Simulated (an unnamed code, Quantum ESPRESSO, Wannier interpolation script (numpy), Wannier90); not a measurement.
# Spin Hall response of Li3Bi, part 2 of 2

Wanted: a Wannier model of Li3Bi with spin–orbit coupling and its spin Hall conductivity.

unnamed code; PBEsol, plane waves, spinors with spin–orbit coupling; Wannier interpolation.

So far. Step 2 (Self-consistent run): The run, held to time reversal, converged; its Fermi energy lies at 6.53 eV on this program's zero. Step 3 (Overlaps and projections): The run wrote the overlaps, projections and energies for the next step.

## 5. A variant

Level of this step: Wannier interpolation of PBEsol plane-wave DFT on spinors with spin-orbit coupling, PAW potentials; rigid bands, intrinsic parts (Wannier interpolation script (numpy)).

One choice of the model is changed to see whether the results hang on it: a narrow outer window.

Contents of berry.in:

```
seed = w
model = projections
fermi_energy = 6.53304
temperature = 100
threads = 4
electrons = 8
meshes = 24 24 24  54 54 54
reduce_mesh = true
frozen_window = -4.77 8.53
subspace_iterations = 15
spread_steps = 150
start = atomic
l_leaves_out = 4 5 6  # p shells of the metals
broadening = 0.1
outer_window = -4.77 20.33
bands_file = bands.tsv
path = 0 0 0  0.5 0 0.5  0.625 0.25 0.625  0.375 0.375 0.75  0 0 0  0.5 0.5 0.5
check_window = 1.5
```

Started as:

```sh
> python berry.py berry.in
```

What it wrote:

```text
Wannier interpolation of Berry-phase quantities

 bands 128, functions 32, k-points 27 (3 3 3), neighbours 8
 states in the outer window: 32 to 36; frozen: 10 to 14
 subspace: Omega_I = 50.3535 A^2 after 11 iterations; least singular value of the projections 1.92e-12; spread descent 129 steps; share on the trial orbitals 0.9980
 total spread 71.0124 A^2
   n      centre (A)                     spread (A^2)
   1    5.4980    5.5081    5.4870     2.2000
   2    5.4993    4.5291    4.5496     2.2006
   3    2.9541    2.7617    3.0667     2.4394
   4    2.9243    3.9120    3.6131     2.4407
   5    1.1830    2.1439    2.1466     2.1897
   6    1.1823    1.2010    1.1999     2.1890
[...]
sums are averaged over 96 operations of the point group (48 with time reversal)
 Fermi level of the model for 8 electrons at 100 K: 6.6255 eV (+92 meV from the typed one)

 bands on the path within 1.5 eV of the Fermi level: miss against the run's own, r.m.s. 137.9 meV, largest 345 meV (518 levels)
 model ready after 7 s

 anomalous Hall conductivity at the Fermi level (S/cm)
   mesh            T = 0: yz          zx          xy    |  T: yz          zx          xy       seconds   points summed
   24   24   24          0.0         0.0         0.0  |         0.0         0.0         0.0       8.4     13824
   54   54   54          0.0         0.0         0.0  |         0.0         0.0         0.0       3.4      5265
 mesh 24 24 24: spin Hall z:xy x:yz y:zx       4.0       4.0       4.0; orbital       4.1       4.1       4.1; Nernst   0.000   0.000   0.000
 mesh 54 54 54: spin Hall z:xy x:yz y:zx       7.2       7.2       7.2; orbital       9.1       9.1       9.1; Nernst   0.000   0.000   0.000
 largest part removed by the averaging on the shifted mesh 24 24 24 (noise of model and mesh): ahc 0, shc 2, ohc 11

 at the Fermi level, T = 100 K: states below 8.000, density of states 0.007 /eV a cell
[...]
plasma energies xx yy zz (eV):    0.038    0.038    0.038
[...]
spin Hall conductivity ((hbar/e) S/cm); rows current, columns field
   x         0.0        0.0        0.0
             0.0        0.0        7.2
             0.0       -7.2        0.0
   y         0.0        0.0       -7.2
             0.0        0.0        0.0
             7.2        0.0        0.0
   z         0.0        7.2        0.0
            -7.2        0.0        0.0
             0.0        0.0        0.0
 orbital (atom-centred) Hall conductivity ((hbar/e) S/cm); rows current, columns field
   x         0.0        0.0        0.0
             0.0        0.0        9.1
             0.0       -9.1        0.0
   y         0.0        0.0       -9.1
             0.0        0.0        0.0
             9.1        0.0        0.0
   z         0.0        9.1        0.0
            -9.1        0.0        0.0
             0.0        0.0        0.0
[...]
done after 19 s
```

The job ended after 19 s (4 threads of Arm Neoverse V1, shared host; peak memory 0.31 GiB).

Numbers from this step:

```
gauge-invariant spread                             : 50.35 Å²
miss along the path near the Fermi energy, r.m.s.  : 0.1379 eV
miss along the path near the Fermi energy, largest : 0.3454 eV
total spread                                       : 71.01 Å²
```

The miss along the path goes from 109 to 138 meV r.m.s. That is beyond the limits, so its sums don't count.

## 6. Another try

One choice of the model is changed to see whether the results hang on it: a higher frozen window.

Changes to berry.in since step 5:

```diff
@@ -8,3 +8,3 @@
 reduce_mesh = true
-frozen_window = -4.77 8.53
+outer_window = -4.77 38.98
 subspace_iterations = 15
@@ -14,3 +14,3 @@
 broadening = 0.1
-outer_window = -4.77 20.33
+frozen_window = -4.77 11.53
 bands_file = bands.tsv
```

Started as:

```sh
> python berry.py berry.in
```

What it wrote:

```text
Wannier interpolation of Berry-phase quantities

 bands 128, functions 32, k-points 27 (3 3 3), neighbours 8
 states in the outer window: 90 to 110; frozen: 14 to 22
 subspace: Omega_I = 36.8649 A^2 after 15 iterations; least singular value of the projections 1.18e-01; spread descent 14 steps; share on the trial orbitals 0.9819
 total spread 59.6282 A^2
   n      centre (A)                     spread (A^2)
   1    5.0182    5.0182    5.0182     2.1461
   2    5.0182    5.0182    5.0182     2.1461
   3    3.3455    3.3455    3.3455     2.1706
   4    3.3455    3.3455    3.3455     2.1706
   5    1.6727    1.6727    1.6727     2.1461
   6    1.6727    1.6727    1.6727     2.1461
[...]
sums are averaged over 96 operations of the point group (48 with time reversal)
 Fermi level of the model for 8 electrons at 100 K: 6.4990 eV (-34 meV from the typed one)

 bands on the path within 1.5 eV of the Fermi level: miss against the run's own, r.m.s. 109.1 meV, largest 325 meV (488 levels)
 model ready after 4 s

 anomalous Hall conductivity at the Fermi level (S/cm)
   mesh            T = 0: yz          zx          xy    |  T: yz          zx          xy       seconds   points summed
   24   24   24          0.0         0.0         0.0  |         0.0         0.0         0.0       8.1     13824
   54   54   54          0.0         0.0         0.0  |         0.0         0.0         0.0       3.2      5265
 mesh 24 24 24: spin Hall z:xy x:yz y:zx      35.5      35.5      35.5; orbital     -25.9     -25.9     -25.9; Nernst   0.000   0.000   0.000
 mesh 54 54 54: spin Hall z:xy x:yz y:zx      44.4      44.4      44.4; orbital     -16.4     -16.4     -16.4; Nernst   0.000   0.000   0.000
 largest part removed by the averaging on the shifted mesh 24 24 24 (noise of model and mesh): ahc 0, shc 8, ohc 9

 at the Fermi level, T = 100 K: states below 8.000, density of states 0.102 /eV a cell
[...]
plasma energies xx yy zz (eV):    0.407    0.407    0.407
[...]
spin Hall conductivity ((hbar/e) S/cm); rows current, columns field
   x         0.0        0.0        0.0
             0.0        0.0       44.4
             0.0      -44.4        0.0
   y         0.0        0.0      -44.4
             0.0        0.0        0.0
            44.4        0.0        0.0
   z         0.0       44.4        0.0
           -44.4        0.0        0.0
             0.0        0.0        0.0
 orbital (atom-centred) Hall conductivity ((hbar/e) S/cm); rows current, columns field
   x         0.0        0.0        0.0
             0.0        0.0      -16.4
             0.0       16.4        0.0
   y         0.0        0.0       16.4
             0.0        0.0        0.0
           -16.4        0.0        0.0
   z         0.0      -16.4        0.0
            16.4        0.0        0.0
             0.0        0.0        0.0
[...]
done after 16 s
```

Elapsed: 16 s, on 4 threads; peak memory 0.31 GiB.

This step gave:

```yaml
gauge_invariant_spread: 36.86 Å²
miss_along_the_path_near_the_fermi_energy_r_m_s: 0.1091 eV
miss_along_the_path_near_the_fermi_energy_largest: 0.3253 eV
total_spread: 59.63 Å²
```

The miss along the path goes from 109 to 109 meV r.m.s. That is beyond the limits, so its sums don't count.

## 7. Outcome

| Item | Value |
| --- | --- |
| Hall conductivities | none obtained |

What this shows: No Hall value is taken from this chain: the model missed its limits, as told above.

[Logs and program files are shortened in this print: banners, set-up blocks, solver, clock and traceback lines can be left out without a mark of their own.]

[Logs are printed without paths, hosts, clocks, repeated set-up lines and the standing remarks that a program may print on its own settings, such as how far it seeks lower states.]

[Hosts, paths, dates, database ids (printed as entryN), source tags and the programs' standing remarks are cut or masked in the printed files.]

[Where a cell is said to come from a database of computed structures, the database is the Materials Project.]

[Lattice constants of own cells that a recipe calls measured were typed without a cited source.]

[This study's Quantum ESPRESSO runs used version 7.5.]
